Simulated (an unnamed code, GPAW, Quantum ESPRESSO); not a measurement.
# Bands by layer and vacuum level of monolayer H-WS2, part 6 of 7

How far below the vacuum do the levels of monolayer H-WS2 lie, and where along the normal do they sit? Spin–orbit coupling is left out of the bands unless a step names it.

From the literature, measured:
- Band energy, lower spin-split valence band at K against Fermi level: -1.71 eV (spin-resolved ARPES; single-orientation single layer on Au(111), about 45% coverage; 300 K; Energy relative to Fermi level, set by the Au(111) substrate contact; not intrinsic to the freestanding layer). “Spin structure of K valleys in single-layer WS2 on Au(111)”, 2018, arxiv:1807.11235.
- Band energy, valence band at Gamma relative to valence band maximum at K: -0.2 eV (nano-ARPES; single layer reference; read from nano-ARPES map; literature references cited alongside). “Unidirectional Rashba Spin Splitting in Single Layer WS2(1-x)Se2x alloy”, 2022, arxiv:2212.03248.
- Band energy, valence band maximum at K, energy below the Fermi level: 1.48 eV (nano-ARPES; as-grown CVD monolayer on epitaxial graphene/SiC; 6 K; Relative to the Fermi level, which is set by native gating from the graphene/SiC substrate). Quoted in “Graphene-driven correlated electronic states in one dimensional defects within WS2”, 2023, arxiv:2301.02721.

unnamed code, Quantum ESPRESSO 7.5 and GPAW 26.7.0; DFT, LDA, plane-wave PAW, default files, scalar-relativistic (the session's first sound run).

So far, gap on the k-mesh (eV): step 2 (the crystal that the slab is cut from, LDA) 1.27; step 3 (relaxing the atoms, LDA) 1.99; step 5 (the same cell in Quantum ESPRESSO) 1.99.

### Step 8. Quantum ESPRESSO: bands

Level of this step: DFT, LDA, plane waves, ultrasoft GBRV pseudopotentials, scalar-relativistic (Quantum ESPRESSO).

The bands are solved at chosen points on the fixed potential, and their plane-wave coefficients give each state's share by layer.

Input file bands.in:

```
&control
  calculation = 'bands'
  prefix = 'pes'
  outdir = './tmp'
  pseudo_dir = './pp'
  verbosity = 'high'
/
&system
  ibrav = 0
  nat = 3
  ntyp = 2
  ecutwfc = 40.0
  ecutrho = 200.0
  occupations = 'smearing'
  nbnd = 21
  smearing = 'fd'
  degauss = 0.00147
/
&electrons
  conv_thr = 1.8e-08
  mixing_beta = 0.3
  electron_maxstep = 120
  mixing_mode = 'local-TF'
  diago_full_acc = .true.
/
ATOMIC_SPECIES
S 32.0600 s_lda_v1.4.uspp.F.UPF
W 183.8400 w_lda_v1.2.uspp.F.UPF
CELL_PARAMETERS angstrom
 3.098393414 0.000000000 -0.000000000
 -1.549196707 2.683287408 -0.000000000
 -0.000000000 -0.000000000 18.127251887
ATOMIC_POSITIONS crystal
S 0.666666667 0.333333333 0.586449276
W 0.333333333 0.666666667 0.500067896
S 0.666666667 0.333333333 0.413684472
K_POINTS crystal
48
 0.33333333 0.33333333 0.00000000 1
 0.31666667 0.31666667 0.00000000 1
 0.30000000 0.30000000 0.00000000 1
 0.28333333 0.28333333 0.00000000 1
 0.26666667 0.26666667 0.00000000 1
 0.25000000 0.25000000 0.00000000 1
 ! [... 40 more points ...]
 0.36666667 0.26666667 0.00000000 1
 0.35000000 0.30000000 0.00000000 1
```

Launch:

```
$ OMP_NUM_THREADS=1 mpirun -n 4 pw.x -nk 4 -in bands.in > bands.out
```

Output:

```text
[banner, memory and clock lines left out]
Program PWSCF v.7.5 starts

          URL

     Atomic positions and unit cell read from directory:
     ./tmp/pes.save/

     Message from routine setup:
     using ibrav=0 with symmetry is DISCOURAGED, use correct ibrav instead

     G-vector sticks info

     bravais-lattice index     =            0
     lattice parameter (alat)  =       5.8551  a.u.
     unit-cell volume          =    1017.0266 (a.u.)^3
     number of atoms/cell      =            3
     number of atomic types    =            2
     number of electrons       =        26.00
     number of Kohn-Sham states=           21
     kinetic-energy cutoff     =      40.0000  Ry
     charge density cutoff     =     200.0000  Ry
     Exchange-correlation= SLA  PZ   NOGX NOGC
                           (   1   1   0   0   0   0   0)

     celldm(1)=   5.855115  celldm(2)=   0.000000  celldm(3)=   0.000000
     celldm(4)=   0.000000  celldm(5)=   0.000000  celldm(6)=   0.000000

     crystal axes: (cart. coord. in units of alat)
               a(1) = (   1.000000   0.000000  -0.000000 )
               a(2) = (  -0.500000   0.866025  -0.000000 )
               a(3) = (  -0.000000  -0.000000   5.850533 )

     reciprocal axes: (cart. coord. in units 2 pi/alat)
               b(1) = (  1.000000  0.577350  0.000000 )
               b(2) = (  0.000000  1.154701  0.000000 )
               b(3) = (  0.000000  0.000000  0.170925 )

     PseudoPot. # 1 for S  read from file:
     ./pp/s_lda_v1.4.uspp.F.UPF
     Pseudo is Ultrasoft + core correction, Zval =  6.0
     Generated by new atomic code, or converted to UPF format
     Using radial grid of  907 points,  6 beta functions with:
                l(1) =   0
                l(2) =   0
                l(3) =   1
                l(4) =   1
                l(5) =   2
                l(6) =   2
     Q(r) pseudized with  8 coefficients,  rinner =    1.300   1.300   1.300
                                                       1.300   1.300

     PseudoPot. # 2 for W  read from file:
     ./pp/w_lda_v1.2.uspp.F.UPF
     Pseudo is Ultrasoft + core correction, Zval = 14.0
     Generated by new atomic code, or converted to UPF format
     Using radial grid of  923 points,  8 beta functions with:
                l(1) =   0
                l(2) =   0
                l(3) =   0
                l(4) =   1
                l(5) =   1
                l(6) =   2
                l(7) =   2
                l(8) =   3
     Q(r) pseudized with  6 coefficients,  rinner =    1.350   1.350   1.350
                                                       1.350   1.350   1.350
                                                       1.350

     atomic species   valence    mass     pseudopotential
     S                 6.00    32.06000     S ( 1.00)
     W                14.00   183.84000     W ( 1.00)

      6 Sym. Ops. (no inversion) found

                                    s                        frac. trans.

      isym =  1     identity

 cryst.   s( 1) = (     1          0          0      )
                  (     0          1          0      )
                  (     0          0          1      )

 cart.    s( 1) = (  1.0000000 -0.0000000  0.0000000 )
                  (  0.0000000  1.0000000  0.0000000 )
                  (  0.0000000  0.0000000  1.0000000 )

      isym =  2     120 deg rotation - cryst. axis [0,0,1]

 cryst.   s( 2) = (     0          1          0      )
                  (    -1         -1          0      )
                  (     0          0          1      )

 cart.    s( 2) = ( -0.5000000 -0.8660254  0.0000000 )
                  (  0.8660254 -0.5000000  0.0000000 )
                  (  0.0000000  0.0000000  1.0000000 )

      isym =  3     120 deg rotation - cryst. axis [0,0,-1]

 cryst.   s( 3) = (    -1         -1          0      )
                  (     1          0          0      )
                  (     0          0          1      )

 cart.    s( 3) = ( -0.5000000  0.8660254  0.0000000 )
                  ( -0.8660254 -0.5000000  0.0000000 )
                  (  0.0000000  0.0000000  1.0000000 )

      isym =  4     inv. 180 deg rotation - cart. axis [1,0,0]

 cryst.   s( 4) = (    -1          0          0      )
                  (     1          1          0      )
                  (     0          0          1      )

 cart.    s( 4) = ( -1.0000000 -0.0000000  0.0000000 )
                  (  0.0000000  1.0000000  0.0000000 )
                  (  0.0000000  0.0000000  1.0000000 )

      isym =  5     inv. 180 deg rotation - cryst. axis [0,1,0]

 cryst.   s( 5) = (     1          1          0      )
                  (     0         -1          0      )
                  (     0          0          1      )

 cart.    s( 5) = (  0.5000000  0.8660254  0.0000000 )
                  (  0.8660254 -0.5000000  0.0000000 )
                  (  0.0000000  0.0000000  1.0000000 )

      isym =  6     inv. 180 deg rotation - cryst. axis [1,1,0]

 cryst.   s( 6) = (     0         -1          0      )
                  (    -1          0          0      )
                  (     0          0          1      )

 cart.    s( 6) = (  0.5000000 -0.8660254  0.0000000 )
                  ( -0.8660254 -0.5000000  0.0000000 )
                  (  0.0000000  0.0000000  1.0000000 )

   Cartesian axes

     site n.     atom                  positions (alat units)
         1        S      tau(   1) = (   0.5000000   0.2886751   3.4310406  )
         2        W      tau(   2) = (  -0.0000000   0.5773503   2.9256636  )
         3        S      tau(   3) = (   0.5000000   0.2886751   2.4202745  )

   Crystallographic axes

     site n.     atom                  positions (cryst. coord.)
         1        S      tau(   1) = (  0.6666667  0.3333333  0.5864493  )
         2        W      tau(   2) = (  0.3333333  0.6666667  0.5000679  )
         3        S      tau(   3) = (  0.6666667  0.3333333  0.4136845  )

     number of k points=    48  Fermi-Dirac smearing, width (Ry)=  0.0015
                       cart. coord. in units 2pi/alat
        k(    1) = (   0.3333333   0.5773503   0.0000000), wk =   0.0416667
        k(    2) = (   0.3166667   0.5484828   0.0000000), wk =   0.0416667
        k(    3) = (   0.3000000   0.5196152   0.0000000), wk =   0.0416667
        k(    4) = (   0.2833333   0.4907477   0.0000000), wk =   0.0416667
        k(    5) = (   0.2666667   0.4618802   0.0000000), wk =   0.0416667
        k(    6) = (   0.2500000   0.4330127   0.0000000), wk =   0.0416667
        k(    7) = (   0.2333333   0.4041452   0.0000000), wk =   0.0416667
        k(    8) = (   0.2166667   0.3752777   0.0000000), wk =   0.0416667
        k(    9) = (   0.2000000   0.3464102   0.0000000), wk =   0.0416667
        k(   10) = (   0.1833333   0.3175426   0.0000000), wk =   0.0416667
        k(   11) = (   0.1666667   0.2886751   0.0000000), wk =   0.0416667
        k(   12) = (   0.1500000   0.2598076   0.0000000), wk =   0.0416667
        k(   13) = (   0.1333333   0.2309401   0.0000000), wk =   0.0416667
        k(   14) = (   0.1166667   0.2020726   0.0000000), wk =   0.0416667
        k(   15) = (   0.1000000   0.1732051   0.0000000), wk =   0.0416667
        k(   16) = (   0.0833333   0.1443376   0.0000000), wk =   0.0416667
[...]
cryst. coord.
[...]
k(   41) = (   0.4666667   0.0666667   0.0000000), wk =   0.0416667
        k(   42) = (   0.4500000   0.1000000   0.0000000), wk =   0.0416667
        k(   43) = (   0.4333333   0.1333333   0.0000000), wk =   0.0416667
        k(   44) = (   0.4166667   0.1666667   0.0000000), wk =   0.0416667
        k(   45) = (   0.4000000   0.2000000   0.0000000), wk =   0.0416667
        k(   46) = (   0.3833333   0.2333333   0.0000000), wk =   0.0416667
        k(   47) = (   0.3666667   0.2666667   0.0000000), wk =   0.0416667
        k(   48) = (   0.3500000   0.3000000   0.0000000), wk =   0.0416667

     Dense  grid:    48581 G-vectors     FFT dimensions: (  27,  27, 160)

     Smooth grid:    34751 G-vectors     FFT dimensions: (  24,  24, 144)

     The potential is recalculated from file :
     ./tmp/pes.save/charge-density

     negative rho (up, down):  6.617E-02 0.000E+00
     Starting wfcs are   21 randomized atomic wfcs

     Band Structure Calculation
     Davidson diagonalization with overlap

     Computing kpt #:     1  of    12 on this pool

     Computing kpt #:     2  of    12 on this pool

     Computing kpt #:     3  of    12 on this pool

     Computing kpt #:     4  of    12 on this pool

     Computing kpt #:     5  of    12 on this pool

     Computing kpt #:     6  of    12 on this pool

     Computing kpt #:     7  of    12 on this pool

     Computing kpt #:     8  of    12 on this pool

     Computing kpt #:     9  of    12 on this pool

     Computing kpt #:    10  of    12 on this pool

     Computing kpt #:    11  of    12 on this pool

     Computing kpt #:    12  of    12 on this pool

     ethr =  6.92E-11,  avg # of iterations = 62.5

     End of band structure calculation

          k = 0.3333 0.5774 0.0000 (  4356 PWs)   bands (ev):

   -73.8224 -38.2459 -38.2024 -38.0720 -12.2463 -12.2328  -6.1168  -5.6038
    -4.7033  -3.8980  -3.3825  -2.4595  -0.0062   2.1033   3.2327   4.2880
     6.0399   6.6074   7.2741   9.2410  10.7243

          k = 0.3167 0.5485 0.0000 (  4346 PWs)   bands (ev):

   -73.8225 -38.2538 -38.1919 -38.0723 -12.2531 -12.2475  -6.0947  -5.6625
    -4.6298  -3.8846  -3.4053  -2.4318  -0.0487   2.1577   3.2501   4.2496
     5.9985   6.5765   7.3611   9.2222  10.5663

          k = 0.3000 0.5196 0.0000 (  4360 PWs)   bands (ev):

   -73.8229 -38.2665 -38.1717 -38.0736 -12.2951 -12.2740  -6.0266  -5.7794
    -4.4638  -3.8494  -3.4682  -2.3512  -0.1648   2.2965   3.2934   4.1342
     5.8915   6.5711   7.5406   9.1440  10.1871

          k = 0.2833 0.4907 0.0000 (  4364 PWs)   bands (ev):

   -73.8235 -38.2756 -38.1492 -38.0757 -12.3784 -12.3090  -5.9115  -5.8851
    -4.2898  -3.7802  -3.5535  -2.2322  -0.3210   2.4551   3.3485   3.9690
     5.7475   6.6419   7.7530   8.9949   9.7518

          k = 0.2667 0.4619 0.0000 (  4366 PWs)   bands (ev):

   -73.8244 -38.2793 -38.1259 -38.0788 -12.4979 -12.3573  -5.9499  -5.7503
    -4.1816  -3.6423  -3.6415  -2.0910  -0.4822   2.5532   3.3994   3.8037
     5.5929   6.7815   7.9786   8.7875   9.3483

          k = 0.2500 0.4330 0.0000 (  4370 PWs)   bands (ev):

   -73.8255 -38.2770 -38.1028 -38.0828 -12.6510 -12.4170  -5.9645  -5.5461
    -4.1664  -3.7199  -3.4277  -1.9404  -0.6237   2.5338   3.4299   3.6752
     5.4473   6.9753   8.1610   8.5396   9.0509

          k = 0.2333 0.4041 0.0000 (  4348 PWs)   bands (ev):

   -73.8270 -38.2678 -38.0876 -38.0799 -12.8327 -12.4861  -5.9295  -5.3035
    -4.2209  -3.7758  -3.1748  -1.7902  -0.7334   2.4105   3.4274   3.5683
     5.3212   7.2097   8.1302   8.2640   8.9364

          k = 0.2167 0.3753 0.0000 (  4360 PWs)   bands (ev):

   -73.8287 -38.2527 -38.0934 -38.0581 -13.0364 -12.5621  -5.8519  -5.0291
    -4.3232  -3.8021  -2.9106  -1.6478  -0.8115   2.2470   3.3871   3.4442
     5.2122   7.4496   7.9079   7.9705   8.7268

          k = 0.2000 0.3464 0.0000 (  4354 PWs)   bands (ev):

[...]
5.1074   7.4575   7.6694   7.8639   8.4099

          k = 0.1833 0.3175 0.0000 (  4356 PWs)   bands (ev):

[...]
4.9893   7.1767   7.3698   8.0555   8.1213

          k = 0.1667 0.2887 0.0000 (  4342 PWs)   bands (ev):

[...]
4.8447   6.8725   7.0786   7.7824   8.3101

          k = 0.1500 0.2598 0.0000 (  4340 PWs)   bands (ev):

[...]
4.6686   6.5814   6.8010   7.5016   8.4685

          k = 0.1333 0.2309 0.0000 (  4324 PWs)   bands (ev):

[...]
4.4639   6.3117   6.5411   7.2421   8.4900

          k = 0.1167 0.2021 0.0000 (  4308 PWs)   bands (ev):

[...]
4.2387   6.0673   6.3032   7.0040   8.2924

          k = 0.1000 0.1732 0.0000 (  4296 PWs)   bands (ev):

[...]
4.0043   5.8497   6.0909   6.7851   7.8743

          k = 0.0833 0.1443 0.0000 (  4298 PWs)   bands (ev):

[...]
3.7735   5.6594   5.9072   6.5796   7.4105

[...]
k = 0.4667 0.3464 0.0000 (  4364 PWs)   bands (ev):

[...]
4.6829   5.3591   7.9782   8.1775   9.2426

          k = 0.4500 0.3753 0.0000 (  4368 PWs)   bands (ev):

[...]
4.4793   5.4610   8.3989   8.4261   9.2577

          k = 0.4333 0.4041 0.0000 (  4362 PWs)   bands (ev):

[...]
4.7405   5.5993   8.7118   8.8794   9.2760

          k = 0.4167 0.4330 0.0000 (  4372 PWs)   bands (ev):

[...]
5.0368   5.7691   8.7915   9.2376   9.3637

          k = 0.4000 0.4619 0.0000 (  4358 PWs)   bands (ev):

   -73.8236 -38.3072 -38.1136 -38.0762 -12.3847 -12.3253  -6.1984  -5.8515
    -4.4255  -3.5432  -3.1882  -2.2638  -0.3454   2.6622   3.6165   3.9778
     5.3413   5.9625   8.4655   9.2520   9.6423

          k = 0.3833 0.4907 0.0000 (  4374 PWs)   bands (ev):

   -73.8232 -38.2905 -38.1412 -38.0748 -12.3282 -12.2951  -6.0125  -5.9542
    -4.4308  -3.5326  -3.5010  -2.3181  -0.2443   2.4751   3.4417   4.0812
     5.6228   6.1688   8.0613   9.2415   9.9885

          k = 0.3667 0.5196 0.0000 (  4354 PWs)   bands (ev):

   -73.8228 -38.2723 -38.1678 -38.0732 -12.2796 -12.2697  -6.0393  -5.8260
    -4.5042  -3.7695  -3.4488  -2.3810  -0.1360   2.2945   3.3214   4.1795
     5.8494   6.3722   7.6823   9.2326  10.3201

          k = 0.3500 0.5485 0.0000 (  4356 PWs)   bands (ev):

   -73.8225 -38.2551 -38.1910 -38.0724 -12.2526 -12.2455  -6.0963  -5.6697
    -4.6331  -3.8751  -3.4024  -2.4360  -0.0444   2.1566   3.2535   4.2564
     5.9927   6.5405   7.3890   9.2347  10.5965

     XML data file, pseudopotentials, collected wavefunctions

```

A(k,E), total over k along the path and E. Zero: valence-band maximum.

Ten even steps from '0' (0.03 eV⁻¹) to '9' (5.83 eV⁻¹), each cell a mean:
```
000002210000100000022222212000
210000011000000012200122241122
012310001210000220122112234300
222235321269997422201343321122
002200234541113433344100002200
220022222000000022200000000022
000000000000000000000000000000
000000000000000000000000000000
000000000000000000000000000000
220000000011111000000000000122
002211012211111221000000222100
000012432221012211223454200000
000122100024443223442000110000
122101223311211243112222243221
100011002255555302210000002001
221210122231012310012222111322
334332222200000122000000111233
122223321000000012332211122221
100022100000000000123111100001
210211210000000000100122221002
344221012100000122121000002443
000000000122222100001221122000
```
Columns: k along the path (Å⁻¹) from 0 to 3.20; rows upwards: E (eV) from -6.73 to 5.08.

Peaks of A(k,E) at the labelled points: for each region the eleven nearest the zero at most, each over 6 % of that point's highest, and the highest may be left out; weight and spread sum the levels within three half widths or 0.3 eV, so near peaks share levels. Peaks of the spectral function, the first 40 of 81 rows:

| point | weight on | E (eV) | A (1/eV) | weight near the peak | rms spread of levels (eV) |
| --- | --- | --- | --- | --- | --- |
| K | total | -6.11 | 4.093 | 1 | 0 |
| K | total | -5.61 | 4.068 | 1 | 0 |
| K | total | -4.69 | 4.025 | 1 | 0 |
| K | total | -3.89 | 4.13 | 1 | 0 |
| K | total | -3.37 | 4.076 | 1 | 0 |
| K | total | -2.45 | 4.014 | 1 | 0 |
| K | total | -0.01 | 3.968 | 1 | 0 |
| K | total | 2.11 | 4.01 | 1 | 0 |
| K | total | 3.23 | 4.009 | 1 | 0 |
| K | total | 4.29 | 4.022 | 1 | 0 |
| K | top | -6.11 | 0.963 | 0.234 | 0 |
| K | top | -5.61 | 1.187 | 0.293 | 0 |
| K | top | -4.69 | 1.078 | 0.267 | 0 |
| K | top | -3.89 | 1.108 | 0.265 | 0 |
| K | top | -3.37 | 1.549 | 0.384 | 0 |
| K | top | -2.45 | 1.216 | 0.303 | 0 |
| K | top | -0.01 | 0.46 | 0.115 | 0 |
| K | top | 2.11 | 0.156 | 0.037 | 0 |
| K | top | 3.23 | 1.091 | 0.274 | 0 |
| K | top | 4.29 | 0.581 | 0.144 | 0 |
| K | middle | -6.11 | 0.519 | 0.127 | 0 |
| K | middle | -5.61 | 0.345 | 0.082 | 0 |
| K | middle | -4.69 | 0.723 | 0.18 | 0 |
| K | middle | -3.89 | 1.208 | 0.301 | 0 |
| K | middle | -3.39 | 0.18 | 0.036 | 0 |
| K | middle | -2.45 | 0.505 | 0.125 | 0 |
| K | middle | -0.01 | 2.399 | 0.606 | 0 |
| K | middle | 2.11 | 2.245 | 0.562 | 0 |
| K | middle | 3.23 | 0.955 | 0.235 | 0 |
| K | middle | 4.29 | 2.125 | 0.531 | 0 |
| Γ | total | -6.67 | 3.987 | 1 | 0 |
| Γ | total | -2.85 | 8.05 | 2 | 0 |
| Γ | total | -2.31 | 4.239 | 1 | 0 |
| Γ | total | -1.51 | 8.003 | 2 | 0 |
| Γ | total | -0.27 | 4.028 | 1 | 0 |
| Γ | total | 3.13 | 9.367 | 4 | 0.088 |
| Γ | total | 3.29 | 9.383 | 4 | 0.088 |
| Γ | total | 5.13 | 4.296 | 1 | 0 |
| Γ | top | -6.67 | 0.886 | 0.222 | 0 |
| Γ | top | -2.85 | 0.91 | 0.221 | 0 |

Levels are drawn here with a half width of 0.08 eV, so heights of A(k,E) don't compare between steps with other widths.

[end of part 6 of 7]

[Logs are printed without paths, hosts, clocks, repeated set-up lines and the standing remarks that a program may print on its own settings, such as how far it seeks lower states.]

[Hosts, paths, dates, database ids (printed as entryN), source tags and the programs' standing remarks are cut or masked in the printed files.]

[Maps of the electrostatic potential energy from the unnamed code leave out the sawtooth potential of an applied field or a dipole correction, so their vacuum need not be flat; work functions include it.]
